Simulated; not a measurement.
# Settings and their price: liquid Al2O3 at 3000 K (130 atoms)

Density of this cell: 2.78 g/cm³. The cell holds 130 atoms: 52 Al and 78 O. Its edges and angles: a = 11.656 Å, b = 11.656 Å, c = 11.656 Å, α = 90.0°, β = 90.0°, γ = 90.0°. 130 atoms (52 Al, 78 O) placed at random at 2.78 g/cm³, melted at 4500 K for 20 ps at fixed volume with the Morse and Coulomb pair potential with partial charges (Pedone, Malavasi, Menziani, Cormack and Segre, J. Phys. Chem. B 110, 11780 (2006)). Snapshot at the end of a hold of 20 ps at 3000 K and fixed volume. The starting density is a measured one.

Geometry: as built.

Reference run: Kohn-Sham DFT, PBE, PAW (set soft_2), plane waves, cutoff 420 eV, Γ point, fermi-dirac smearing of 0.259 eV.

| Quantity | Value |
| --- | --- |
| r.m.s. force component | 2.833 eV/Å |
| pressure | 7.856 GPa |
| SCF cycles | 11 |
| time | 69 s on 4 threads of Arm Neoverse N1, shared host |

Variants, in no order:
A. k-mesh 2×2×2
B. support functions low
C. functional BLYP

**Question.** Rank the variants by how far their forces lie from the reference's, least first.

B, A, C.

```
                 variant  Δ force, r.m.s. (meV/Å)  share of r.m.s. force (%)
B. support functions low                     1.09                     0.0385
         A. k-mesh 2×2×2                     18.2                      0.641
      C. functional BLYP                     70.8                       2.50
```

[Logs are printed without paths, hosts, clocks, repeated set-up lines and the standing remarks that a program may print on its own settings, such as how far it seeks lower states.]

[Hosts, paths, dates, database ids (printed as entryN), source tags and the programs' standing remarks are cut or masked in the printed files.]
